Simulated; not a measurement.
**Collinear magnetic orders of Gd in Im-3m, not its usual structure**

Aim: find out whether Gd in Im-3m, not its usual structure carries moments, and which collinear order costs least.

Program: an electronic-structure code. Level of theory: LDA with U = 6 eV on Gd f; plane-wave spin-polarised DFT, collinear, default PAW files, self-consistent single point. Results are calculated unless marked as measured.

This is not the structure that Gd takes at ambient pressure and room temperature (hexagonal, No. 194); it is a model or a phase of other conditions.

**1. Starting point**

It takes space group Im-3m (No. 229, cubic). The conventional cell has a = 4.050 Å, b = 4.050 Å, c = 4.050 Å, α = 90.00°, β = 90.00°, γ = 90.00°. Nearest to Gd lie 8 Gd at 3.51 Å.

**2. Order 1, typed as ferro +**

The first start has every moment pointing the same way.

input.yaml

```yaml
crystal:
  lattice:
    - [-2.025, 2.025, 2.025]
    - [2.025, -2.025, 2.025]
    - [2.025, 2.025, -2.025]
  atoms:
    - { symbol: Gd, position: [0.0, 0.0, 0.0], spin: 7.0 }
magnetization:
  spin_polarized: true
kpoints:
  mp_grid: { grid: [12, 12, 12] }
hamiltonian:
  xc: lda
  hubbard: { sites: [{ species: Gd, l: f, u_eff: 6.0 }] }
scf:
  occupations: { method: fermi_dirac, width: 0.15 }
  lower_state_search: "off"
checkpoint:
  write: ground.run
  compress: false
  write_wavefunctions: false
  write_every: 100000
```

The run is started by

```bash
dft run input.yaml --threads 2 --pin off --max-ram 5120MiB --backend cpu --events-out ev --progress --plain --runs-dir out
```

Numbers of over 12 decimals in the logs are rounded to 6 here.

Output:

```text
Gd: projections on atomic orbitals take those of the free atom [Kr 4d10] 4f7 5s2 5p6 5d1 6s2, of charge +0.00 (hamiltonian.pseudopotentials.projection_atoms); the dataset's partial waves leave at most 2.5e-4 of an orbital's norm unspanned inside its sphere
Engine: dft, aarch64-unknown-linux-gnu
Pseudopotentials: kind: paw
Pseudopotential: Gd, paw, valence charge 18, recommended cutoff 420 eV (normal), Gd.paw
Functional definition: SPW92
  exchange = slater_x
  correlation = pw_c
Crystal: 1 atoms, lattice volume = 33.215 Å³
Basis set: ecut = 420 eV, 627 PW (Γ)
Bands: 17, of which v1, the nominal top of the filled ones, is band 9 counted from 1 (8 counted from 0)
Symmetry: 48 space group operations
Space group: Im-3m (ITA 229), of the structure as read, at distance tolerance 3.2e-5 Å
Magnetic group: BNS 229.140 (UNI 1642), of the structure as read, at distance tolerance 3.2e-5 Å
k-points: 72 of 1728
Non-local potential: Gd, projectors of the file, l = 0: 3, l = 1: 2, l = 2: 2, l = 3: 3
PAW form: soft (Blöchl's): semilocal exchange-correlation on the pseudo side does not see the compensation charge
PAW frozen core: Gd, regenerated for the run's functional, and the local potential with it (the file was generated under x = pbe(κ = 0.804, μ = 0.219515), c = pbe(β = 0.066725))
PAW one-centre angular grid: Gd, 590 points (default); XC on 64 Gauss nodes
Initial density: superposition of atomic densities (chi_scale 0.1, normalization cell)
Starting moments: Σ|m| = 7 μB on 1 of 1 site
Initial wavefunctions: pseudopotential atomic-orbital guess
Functional: x = slater, c = lda
SCF iter   1: F=—  HF=-9124.413745 eV  |F-HF|=—  |Δ(HF+E_count)|=         —  Δρ=2.99e-1 (↑2.39e-1 ↓2.99e-1)  dr2=1.11e0  dr2_m=2.20e1  M=8.235 μB ∫|m|=8.235 μB  β_m=1.00  ethr=3.10e-3  ⟨swp⟩=5.0  Hψ=10057  notcnv=0
preconditioner: auto → Kerker (q_TF=auto, 2.463 Å⁻¹)  [metal: Δε(μ)=0.083 eV  Ē_g=13.983 eV  σ=0.150 eV  W_gap=0.14  n_scr=12 (ndim 8)  ℏωp=25.8 eV  f_vac=0.000  D(μ)=1.64/eV (n_scr^D=12)]
spin=Collinear: Kerker preconditioning applied to the charge; magnetization (m = ρ↑ − ρ↓) channel mixes plain (no charge-response kernel on spin).
SCF iter   2: F=—  HF=-9120.632939 eV  |F-HF|=—  |Δ(HF+E_count)|=    3.78e0  Δρ=3.72e-2 (↑7.93e-3 ↓3.72e-2)  dr2=4.55e-1  dr2_m=1.09e-1  M=8.067 μB ∫|m|=8.067 μB  β_m=0.30  ethr=3.10e-3  ⟨swp⟩=2.3  Hψ=6213  notcnv=0
SCF iter   3: F=—  HF=-9123.967591 eV  |F-HF|=—  |Δ(HF+E_count)|=    3.33e0  Δρ=1.89e-2 (↑1.69e-2 ↓1.89e-2)  dr2=2.48e-2  dr2_m=9.32e-2  M=8.031 μB ∫|m|=8.031 μB  β_m=0.30  ethr=2.53e-3  ⟨swp⟩=2.4  Hψ=5494  notcnv=0
SCF iter   4: F=—  HF=-9125.347708 eV  |F-HF|=—  |Δ(HF+E_count)|=    1.38e0  Δρ=1.26e-2 (↑1.26e-2 ↓1.17e-2)  dr2=5.08e-3  dr2_m=4.39e-2  M=7.993 μB ∫|m|=7.993 μB  β_m=0.30  ethr=1.38e-4  ⟨swp⟩=2.5  Hψ=5946  notcnv=0
SCF iter   5: F=—  HF=-9126.036522 eV  |F-HF|=—  |Δ(HF+E_count)|=   6.89e-1  Δρ=1.18e-2 (↑1.18e-2 ↓6.82e-3)  dr2=4.39e-3  dr2_m=2.63e-2  M=7.967 μB ∫|m|=7.967 μB  β_m=0.30  ethr=2.82e-5  ⟨swp⟩=2.4  Hψ=4841  notcnv=0
SCF iter   6: F=—  HF=-9126.340330 eV  |F-HF|=—  |Δ(HF+E_count)|=   3.04e-1  Δρ=8.18e-3 (↑8.18e-3 ↓5.72e-3)  dr2=1.60e-3  dr2_m=1.46e-2  M=7.942 μB ∫|m|=7.942 μB  β_m=0.30  ethr=2.44e-5  ⟨swp⟩=2.0  Hψ=5226  notcnv=0
SCF iter   7: F=—  HF=-9126.496043 eV  |F-HF|=—  |Δ(HF+E_count)|=   1.56e-1  Δρ=4.70e-3 (↑4.70e-3 ↓4.40e-3)  dr2=6.67e-5  dr2_m=6.28e-3  M=7.923 μB ∫|m|=7.923 μB  β_m=0.30  ethr=8.89e-6  ⟨swp⟩=2.0  Hψ=4458  notcnv=0
SCF iter   8: F=—  HF=-9126.575061 eV  |F-HF|=—  |Δ(HF+E_count)|=   7.90e-2  Δρ=3.16e-3 (↑2.80e-3 ↓3.16e-3)  dr2=1.01e-4  dr2_m=2.67e-3  M=7.908 μB ∫|m|=7.908 μB  β_m=0.30  ethr=3.70e-7  ⟨swp⟩=2.3  Hψ=4890  notcnv=0
SCF iter   9: F=—  HF=-9126.615089 eV  |F-HF|=—  |Δ(HF+E_count)|=   4.00e-2  Δρ=2.23e-3 (↑2.23e-3 ↓2.23e-3)  dr2=4.88e-6  dr2_m=1.51e-3  M=7.898 μB ∫|m|=7.898 μB  β_m=0.30  ethr=3.70e-7  ⟨swp⟩=2.0  Hψ=3807  notcnv=0
SCF iter  10: F=—  HF=-9126.634434 eV  |F-HF|=—  |Δ(HF+E_count)|=   1.93e-2  Δρ=1.74e-3 (↑1.74e-3 ↓1.59e-3)  dr2=1.67e-5  dr2_m=8.36e-4  M=7.889 μB ∫|m|=7.889 μB  β_m=0.30  ethr=2.71e-8  ⟨swp⟩=3.2  Hψ=4918  notcnv=0
SCF iter  11: F=—  HF=-9126.644056 eV  |F-HF|=—  |Δ(HF+E_count)|=   9.62e-3  Δρ=1.20e-3 (↑1.19e-3 ↓1.20e-3)  dr2=4.28e-7  dr2_m=4.34e-4  M=7.882 μB ∫|m|=7.882 μB  β_m=0.30  ethr=2.71e-8  ⟨swp⟩=2.9  Hψ=4668  notcnv=0
SCF iter  12: F=—  HF=-9126.648850 eV  |F-HF|=—  |Δ(HF+E_count)|=   4.79e-3  Δρ=9.23e-4 (↑8.57e-4 ↓9.23e-4)  dr2=5.92e-6  dr2_m=2.40e-4  M=7.876 μB ∫|m|=7.876 μB  β_m=0.30  ethr=5.56e-10  ⟨swp⟩=4.3  Hψ=7077  notcnv=0
SCF iter  13: F=—  HF=-9126.651326 eV  |F-HF|=—  |Δ(HF+E_count)|=   2.48e-3  Δρ=6.91e-4 (↑6.91e-4 ↓6.80e-4)  dr2=3.19e-7  dr2_m=1.43e-4  M=7.872 μB ∫|m|=7.872 μB  β_m=0.30  ethr=2.38e-9  ⟨swp⟩=3.2  Hψ=5062  notcnv=0
SCF iter  14: F=—  HF=-9126.652542 eV  |F-HF|=—  |Δ(HF+E_count)|=   1.22e-3  Δρ=5.18e-4 (↑5.00e-4 ↓5.18e-4)  dr2=1.47e-6  dr2_m=7.85e-5  M=7.868 μB ∫|m|=7.868 μB  β_m=0.30  ethr=5.56e-10  ⟨swp⟩=3.8  Hψ=6259  notcnv=0
Mixer restart at iter 14: flushing history
spin-set hold released at iteration 14 (site moments contracting): the magnetisation degrees of freedom join the quasi-Newton model from the next iteration; the mixer history was flushed
SCF iter  15: F=—  HF=-9126.653168 eV  |F-HF|=—  |Δ(HF+E_count)|=   6.26e-4  Δρ=3.96e-4 (↑3.85e-4 ↓3.96e-4)  dr2=1.17e-6  dr2_m=4.61e-5  M=7.865 μB ∫|m|=7.865 μB  β_m=0.65  ethr=1.77e-9  ⟨swp⟩=3.1  Hψ=4545  notcnv=0
SCF iter  16: F=—  HF=-9126.653834 eV  |F-HF|=—  |Δ(HF+E_count)|=   6.66e-4  Δρ=1.08e-4 (↑1.08e-4 ↓8.68e-5)  dr2=1.64e-6  dr2_m=2.56e-6  M=7.856 μB ∫|m|=7.856 μB  β_m=0.80  ethr=1.77e-9  ⟨swp⟩=3.5  Hψ=5230  notcnv=0
SCF iter  17: F=—  HF=-9126.653839 eV  |F-HF|=—  |Δ(HF+E_count)|=   5.20e-6  Δρ=4.19e-5 (↑4.18e-5 ↓4.19e-5)  dr2=1.93e-7  dr2_m=4.88e-7  M=7.855 μB ∫|m|=7.855 μB  β_m=0.90  ethr=1.77e-9  ⟨swp⟩=2.4  Hψ=3931  notcnv=0
SCF iter  18: F=—  HF=-9126.653841 eV  |F-HF|=—  |Δ(HF+E_count)|=   1.66e-6  Δρ=2.14e-5 (↑2.14e-5 ↓1.57e-5)  dr2=2.07e-7  dr2_m=6.63e-8  M=7.854 μB ∫|m|=7.854 μB  β_m=0.77  ethr=5.56e-10  ⟨swp⟩=3.1  Hψ=5312  notcnv=0
SCF iter  19: F=-9126.653841 eV  HF=-9126.653841 eV  |F-HF|=3.48e-9  |Δ(HF+E_count)|=   1.99e-8  Δρ=6.28e-6 (↑6.19e-6 ↓6.28e-6)  dr2=2.11e-8  dr2_m=8.39e-9  M=7.853 μB ∫|m|=7.853 μB  ethr=5.56e-10  ⟨swp⟩=1.0  Hψ=6887  notcnv=0
SCF 1 converged in 19 iterations: F = -9126.653841 eV  dr2 = 2.11e-8
  greatest PAW one-centre occupation: 0.998 electrons in one spin orbital (limit 2), on the Gd atom at site 0 (counted from 0), in its partial waves of l = 0
SCF converged after 19 iterations
Magnetization: 7.8534 μB (12.9267 up, 5.0733 down)
Absolute magnetization: 7.8534 μB (∫|ρ↑−ρ↓|, with the PAW one-centre terms)
Spin contamination: 0.0049 ħ² per cell (⟨S²⟩ above its minimum at these occupations)
Per-site moments (μB) at R_I (Å): [(7.515715, 1.446804)]
Free energy (F): -9126.653841 eV
Harris-Foulkes:  -9126.653841 eV  (|F-HF|=3.48e-9)
Internal energy: -9126.534609 eV  (E = F + TS)
E sigma→0 (E₀):  -9126.594225 eV
Entropy (-TS):   -0.119232 eV (-119.232 meV/atom)
Fermi energy:    11.928430 eV
--- Per-component energies (eV) ---
  E_band       = -63.648205
  E_kinetic    = 404.853893
  E_local      = -2126.098793  (includes V_loc(G=0)·N_el)
  E_nonlocal   = 292.456450
  E_hartree    = 872.866791
  E_xc         = -231.531256
  E_vxc        = -252.738362  (∫ρ·V_xc dr)
  E_hubbard    = 0.026012  (on-site DFT+U / exact-exchange correction)
  E_vhub       = -20.952754  (the Hubbard potential's part of the band-sum identity)
  E_paw        = -6244.239880  (= ΣΔE_a)
  E_vpaw       = -106.907621  (= ΣTr[D̂ρ^β])
  E_aug_tail   = 0.000000  (compensation charges beyond the density's cutoff)
  E_ewald      = -2096.146859
  E_core_change = 1.279033  (= ΣΔE_core)
  E_smearing   = -0.119232  (= −TS)
  E_closure    = 0.000000  (closes the sum)
  Σ components = -9126.653841   (vs F -9126.653841, Δ=0.00e0)
Occupation matrices written to <dir>
```

Elapsed: 4 s, on 2 threads of Arm Neoverse V2, shared host; peak memory 0.33 GiB; 7.2 s of CPU time.

Site moment by atom:

```tsv
atom	site moment (μB)
Gd1	7.52
```

The run ends ferromagnetic, with moments up to 7.52 μB.

**3. Order 2, typed as antiferro q=(1/2,1/2,1/2) +−**

Wavevectors q are in fractions of the reciprocal vectors of the first cell as typed.

Now an order with opposed moments, at the same cutoff and smearing.

This order needs a doubled cell of 2 atoms.

input.yaml, the sections that differ from step 2:

```yaml
crystal:
  lattice:
    - [-4.05, 4.05, 4.05]
    - [0.0, 0.0, 4.05]
    - [0.0, 4.05, 0.0]
  atoms:
    - { symbol: Gd, position: [0.0, 0.0, 0.0], spin: 7.0 }
    - { symbol: Gd, position: [0.5, 0.0, 0.0], spin: -7.0 }
kpoints:
  mp_grid: { grid: [6, 12, 12] }
output:
  write_density: true
  write_potential: true
  elf: true
  volumetric_format: npy
# magnetization, hamiltonian, scf, checkpoint: as in step 2
```

Output:

```text
[...]
band count auto-derived: 31, from the close of a first SCF at 30 (N_el = 36.0; filled up to band 18; 30 by the electrons, moments and atoms)
[...]
Crystal: 2 atoms, lattice volume = 66.430 Å³
Basis set: ecut = 420 eV, 1309 PW (Γ)
Bands: 30, of which v1, the nominal top of the filled ones, is band 18 counted from 1 (17 counted from 0)
Symmetry: 48 space group operations
[...]
k-points: 44 of 864
[...]
Starting moments: Σ|m| = 14 μB on 2 of 2 sites
Starting magnetic order: antiferromagnet; a translation exchanges its spin sublattices: spin-degenerate at every k-point
[...]
SCF iter   1: F=—  HF=-18248.752482 eV  |F-HF|=—  |Δ(HF+E_count)|=         —  Δρ=2.71e-1 (↑2.71e-1 ↓2.71e-1)  dr2=2.26e0  dr2_m=4.41e1  M=0.000 μB ∫|m|=14.920 μB  β_m=1.00  ethr=3.10e-3  ⟨swp⟩=4.7  Hψ=4669  notcnv=0
[...]
SCF iter  11: F=—  HF=-18253.118569 eV  |F-HF|=—  |Δ(HF+E_count)|=   2.20e-2  Δρ=6.42e-4 (↑6.42e-4 ↓6.42e-4)  dr2=1.16e-5  dr2_m=2.47e-4  M=0.000 μB ∫|m|=14.614 μB  β_m=0.30  ethr=1.78e-8  ⟨swp⟩=3.1  Hψ=3012  notcnv=0
[...]
spin-set hold released at iteration 11 (settled: charge residual and site-moment steps within their bounds): the magnetisation degrees of freedom join the quasi-Newton model from the next iteration; the mixer history was flushed
SCF iter  12: F=—  HF=-18253.129587 eV  |F-HF|=—  |Δ(HF+E_count)|=   1.10e-2  Δρ=5.23e-4 (↑5.23e-4 ↓5.23e-4)  dr2=1.36e-6  dr2_m=1.66e-4  M=0.000 μB ∫|m|=14.613 μB  β_m=0.65  ethr=1.78e-8  ⟨swp⟩=3.3  Hψ=2922  notcnv=0
[...]
SCF iter  16: F=-18253.140650 eV  HF=-18253.140650 eV  |F-HF|=1.48e-8  |Δ(HF+E_count)|=   6.32e-8  Δρ=6.06e-6 (↑6.06e-6 ↓6.06e-6)  dr2=2.48e-8  dr2_m=1.79e-8  M=0.000 μB ∫|m|=14.610 μB  ethr=2.70e-10  ⟨swp⟩=1.0  Hψ=3602  notcnv=0
SCF 1, on 30 bands, converged in 16 iterations: F = -18253.140650 eV; the run's SCF on all bands comes behind
[...]
The result of the SCF on 30 bands, without forces or a stress, told ahead of the SCF on all bands, whose result is the run's:
SCF converged after 16 iterations
Magnetization: 0.0000 μB (18.0000 up, 18.0000 down)
Absolute magnetization: 14.6096 μB (∫|ρ↑−ρ↓|, with the PAW one-centre terms)
[...]
Per-site moments (μB) at R_I (Å): [(7.222533, 1.446804), (-7.222533, 1.446804)]
Free energy (F): -18253.140650 eV
[...]
Internal energy: -18252.834828 eV  (E = F + TS)
E sigma→0 (E₀):  -18252.987739 eV
Entropy (-TS):   -0.305822 eV (-152.911 meV/atom)
Fermi energy:    12.016158 eV
[...]
--- Band table (eV; the first three rows and the last of 88) ---
  k-point 0 ↑: bands = [... 14 lower, 3.7824, 7.2731, 10.3494, 10.3494, 13.5795, 13.5795, 13.5795, 14.7808, ... 8 higher]
  k-point 1 ↑: bands = [... 14 lower, 3.7831, 7.4753, 10.4645, 10.4900, 13.4303, 13.4999, 13.7400, 14.7595, ... 8 higher]
  k-point 2 ↑: bands = [... 14 lower, 3.7853, 8.0378, 10.7378, 10.8987, 13.0743, 13.1910, 14.0299, 14.4714, ... 8 higher]
  k-point 43 ↓: bands = [... 14 lower, 3.7824, 11.9040, 11.9040, 11.9040, 12.1359, 12.1359, 12.1359, 14.5711, ... 8 higher]
Bands: 31, of which v1, the nominal top of the filled ones, is band 18 counted from 1 (17 counted from 0)
[...]
Starting moments: Σ|m| = 14 μB on 2 of 2 sites; this step starts from the density that it was given
iter 1 solved again at ethr=1.99e-8 eV; its pass at ethr=3.10e-3 eV (dr2=7.16e-6 eV) is discarded
[...]
SCF iter   2: F=-18253.140650 eV  HF=-18253.140650 eV  |F-HF|=2.52e-9  |Δ(HF+E_count)|=   7.46e-9  Δρ=4.06e-6 (↑4.06e-6 ↓4.06e-6)  dr2=1.04e-8  dr2_m=8.29e-9  M=0.000 μB ∫|m|=14.610 μB  ethr=7.00e-11  ⟨swp⟩=6.9  Hψ=5146  notcnv=0
SCF 2 converged in 2 iterations: F = -18253.140650 eV  dr2 = 1.04e-8
SCF converged after 18 iterations (16 of them on 30 bands)
Magnetization: 0.0000 μB (18.0000 up, 18.0000 down)
Absolute magnetization: 14.6097 μB (∫|ρ↑−ρ↓|, with the PAW one-centre terms)
[...]
Per-site moments (μB) at R_I (Å): [(7.222536, 1.446804), (-7.222536, 1.446804)]
Free energy (F): -18253.140650 eV
[...]
Internal energy: -18252.834827 eV  (E = F + TS)
E sigma→0 (E₀):  -18252.987739 eV
Entropy (-TS):   -0.305822 eV (-152.911 meV/atom)
Fermi energy:    12.016146 eV
[...]
--- Band table (eV; the first three rows and the last of 88) ---
  k-point 0 ↑: bands = [... 14 lower, 3.7823, 7.2731, 10.3494, 10.3494, 13.5795, 13.5795, 13.5795, 14.7807, ... 9 higher]
  k-point 1 ↑: bands = [... 14 lower, 3.7830, 7.4753, 10.4645, 10.4900, 13.4303, 13.4999, 13.7400, 14.7593, ... 9 higher]
  k-point 2 ↑: bands = [... 14 lower, 3.7851, 8.0378, 10.7378, 10.8987, 13.0743, 13.1910, 14.0299, 14.4713, ... 9 higher]
  k-point 43 ↓: bands = [... 14 lower, 3.7822, 11.9040, 11.9040, 11.9040, 12.1359, 12.1359, 12.1359, 14.5710, ... 9 higher]
Occupation matrices written to <dir>
```

Wall time 7.5 s (2 threads); peak memory 0.44 GiB; 14 s of CPU time.

Site moment by atom:

```tsv
atom	site moment (μB)
Gd1	7.22
Gd2	-7.22
```

The run ends antiferromagnetic, with moments up to 7.22 μB, 83.5 meV an atom above the first run in free energy.

**4. Start 3: antiferro q=(0,0,1/2) +−**

The density is converged from the given moments; the state reached depends on that start.

The cell is doubled to 2 atoms to hold this order.

This run holds the same structure in another cell (a 7.015 → 3.507 Å, b 4.050 → 3.507 Å, c 4.050 → 7.015 Å, α 90.0 → 109.5°, β 54.7 → 109.5°, γ 54.7 → 109.5°).

input.yaml, the sections that differ from step 3:

```yaml
crystal:
  lattice:
    - [-2.025, 2.025, 2.025]
    - [2.025, -2.025, 2.025]
    - [4.05, 4.05, -4.05]
  atoms:
    - { symbol: Gd, position: [0.0, 0.0, 0.0], spin: 7.0 }
    - { symbol: Gd, position: [0.0, 0.0, 0.5], spin: -7.0 }
kpoints:
  mp_grid: { grid: [12, 12, 6] }
# magnetization, hamiltonian, scf, checkpoint: as in step 3
# output: removed
```

Output:

```text
[...]
Crystal: 2 atoms, lattice volume = 66.430 Å³
Basis set: ecut = 420 eV, 1281 PW (Γ)
Bands: 30, of which v1, the nominal top of the filled ones, is band 18 counted from 1 (17 counted from 0)
Symmetry: 8 space group operations
[...]
k-points: 154 of 864
[...]
Starting moments: Σ|m| = 14 μB on 2 of 2 sites
[...]
k-point 1 ↑: bands = [... 14 lower, 3.8323, 7.4553, 9.8390, 11.9489, 13.1252, 13.5913, 13.6947, 13.7567, ... 9 higher]
  k-point 2 ↑: bands = [... 14 lower, 3.8322, 8.0023, 9.5447, 12.0974, 12.6331, 13.4030, 13.4239, 14.1706, ... 9 higher]
  k-point 153 ↓: bands = [... 14 lower, 3.8150, 10.5694, 11.2319, 11.3762, 11.7162, 13.2714, 13.4438, 14.1582, ... 9 higher]
Occupation matrices written to <dir>
[key lines of the parts left out:]
SCF converged after 20 iterations (18 of them on 30 bands)
Magnetization: 0.0000 μB (18.0000 up, 18.0000 down)
Free energy (F): -18253.198790 eV
Fermi energy:    11.992610 eV
```

The job ended after 23 s (2 threads; peak memory 0.73 GiB; 44 s of CPU time).

Site moment by atom:

```tsv
atom	site moment (μB)
Gd1	7.36
Gd2	-7.36
```

The run ends antiferromagnetic, with moments up to 7.36 μB, 54.4 meV an atom above the first run in free energy.

**5. Energies of the orders**

Lowest of the starts tried; no proof of the ground state. Ranking, by row:

```tsv
typed order	final state	order kept	energy over the lowest (meV an atom)	energy (meV a magnetic atom)	largest moment (μB)	net moment (μB a cell)	atoms
ferro +	ferromagnetic	yes	0	0	7.516	7.853	1
antiferro q=(0,0,1/2) +-	antiferromagnetic	yes	54.45	54.45	7.357	0	2
antiferro q=(1/2,1/2,1/2) +-	antiferromagnetic	yes	83.52	83.52	7.223	0	2
```

**6. Against a Heisenberg model**

Couplings from a run on the lowest state (constrained moments), for some of the shells:

```tsv
pair	distance (Å)	mean J (meV)	range within the shell (meV)
Gd–Gd	3.51	3.43	0
Gd–Gd	4.05	1.22	0
Gd–Gd	5.73	-0.0224	0
Gd–Gd	6.72	0.0861	0
Gd–Gd	7.01	-0.654	0
Gd–Gd	8.10	0.225	0
Gd–Gd	8.83	0.0983	0
Gd–Gd	9.06	0.0500	0
```

With E = −Σ J e·e over ordered pairs, summed pair by pair out to 11.46 Å, the orders cost (meV a magnetic atom):

```tsv
typed order	self-consistent	from the couplings
ferro +	0.0	0.0
antiferro q=(0,0,1/2) +-	54.4	41.9
antiferro q=(1/2,1/2,1/2) +-	83.5	65.2
```

**7. What came out**

```yaml
lowest_state_found: ferromagnetic (typed ferro +)
largest_site_moment_in_that_state: 7.52 μB
net_moment_a_cell_in_that_state: 7.85 μB
next_state: antiferromagnetic, 54.4 meV a magnetic atom higher
```

Of the runs that finished, the ferromagnetic state from the start «ferro +» lies lowest, with moments up to 7.52 μB, 54 meV a magnetic atom below the next, an antiferromagnetic state. The moments on Gd change by no more than 4 % between the orders, so they keep their size. The couplings rank the orders as the self-consistent runs do; the largest miss is 18.3 meV, on an order at 83.5 meV. These are free energies at a smearing of 0.15 eV.

Caveats: Only free energies at a smearing of 0.15 eV are compared; with states at the Fermi level the differences shift at zero width. Only the starts of this study were tried, which is no proof of the ground state: further patterns and wavevectors are not in the ranking. The cell is a database entry; whether it is the phase that this substance takes at low temperature was not checked, so the results belong to this structure alone. The program's own search for lower states was off in the run that this rests on. The 4f shell is half filled, so it carries no orbital moment to first order.

[Logs and program files are shortened in this print: banners, set-up blocks, solver, clock and traceback lines can be left out without a mark of their own.]

[Logs are printed without paths, hosts, clocks, repeated set-up lines and the standing remarks that a program may print on its own settings, such as how far it seeks lower states.]

[Hosts, paths, dates, database ids (printed as entryN), source tags and the programs' standing remarks are cut or masked in the printed files.]

[Where a cell is said to come from a database of computed structures, the database is the Materials Project.]
